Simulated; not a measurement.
The crystal is CaZrS3 (Pnma).

Symmetry: Pnma, No. 62, orthorhombic system. Conventional cell: a = 7.082 Å, b = 9.662 Å, c = 6.588 Å, α = 90.00°, β = 90.00°, γ = 90.00°. Ca has 8 S at 2.83 to 3.42 Å nearest. Nearest to Zr lie 6 S at 2.56 to 2.58 Å. Nearest to S lie 2 Zr at 2.56 to 2.58 Å and 3 Ca at 2.87 to 3.42 Å. S has 2 Zr at 2.56 Å and 2 Ca at 2.83 to 2.84 Å nearest. Farther neighbours and most contacts between anions are not listed.

```
Ca Zr S
1.0
     7.08233    0.00000    0.00000
     0.00000    9.66205    0.00000
     0.00000    0.00000    6.58770
Ca Zr S
4 4 12
Direct
  0.09278 0.25000 0.03339
  0.40722 0.75000 0.53339
  0.59278 0.25000 0.46661
  0.90722 0.75000 0.96661
  0.00000 0.00000 0.50000
  0.50000 0.00000 0.00000
  0.50000 0.50000 0.00000
  0.00000 0.50000 0.50000
  0.19057 0.56411 0.81661
  0.30943 0.43589 0.31661
  0.69057 0.93589 0.68339
  0.80943 0.06411 0.18338
  0.80943 0.43589 0.18338
  0.69057 0.56411 0.68339
  0.30943 0.06411 0.31661
  0.19057 0.93589 0.81661
  0.96551 0.25000 0.62542
  0.53449 0.75000 0.12542
  0.46551 0.25000 0.87458
  0.03449 0.75000 0.37458
```

The cell and positions are those that the Materials Project relaxed with its own functionals (PBE, PBE+U or r2SCAN), kept fixed. PAW set soft_2, made with PBE.

Gaps computed with an electronic-structure code without a self-energy: LDA 1.13 eV and LDA+SOC 1.11 eV. The mean ε∞ by LDA perturbation theory is 9.91.

**Question.** Estimate the G0W0@LDA gap with 2×2×2 mesh, 873 empty bands, screening to 90 eV, default PAW files.

About 2.00 eV: on its mesh the run moves the gap from 1.09 eV by +0.91 eV. One-shot corrections scale roughly with one over ε∞, here 0.10. Bands and cutoff are finite, so the gap is not at the basis limit. The miss can reach some tenths of an eV and take either sign; the mesh is an error of its own. The 2×2×2 mesh is coarse for this cell (its supercell is 13 Å along the shortest edge). The RPA ε∞ on it, from the LDA start, is 11.56, 11.94 and 14.63; such meshes misread the long-range screening, most where the gap is narrow. The many-body steps are scalar-relativistic: spin-orbit coupling is not in them.

Wall times in the study that this comes from, which may hold more runs than are used here (CaZrS3, 20 atoms, cutoff 420 eV), all on 1 × NVIDIA GB200 (shared by up to 2 runs) with 24 threads of Arm Neoverse V2, shared host:

| run | level | k-mesh | empty bands | screening cutoff | frequencies | wall time |
| --- | --- | --- | --- | --- | --- | --- |
| SCF and bands | LDA | 4×4×4 | – | – | – | 3 s |
| G0W0 | LDA | 2×2×2 | 873 | 90 eV | contour deformation | 16 s |
| SCF and bands | LDA, spin-orbit | 4×4×4 | – | – | – | 4.5 s |
| dielectric response | LDA | 4×2×4 | – | – | – | 15 s |

[Paths, hosts, dates, memory and timing lines, banners, echoed tables and standing remarks are left out of the program output.]

[Logs are printed without paths, hosts, clocks, repeated set-up lines and the standing remarks that a program may print on its own settings, such as how far it seeks lower states.]

[Runs of the session that timed out or met a known fault of the program may be left out.]

[Cells called generated may have been cut or substituted from an entry of the Crystallography Open Database or the Materials Project.]

[Hosts, paths, dates, database ids (printed as entryN), source tags and the programs' standing remarks are cut or masked in the printed files.]
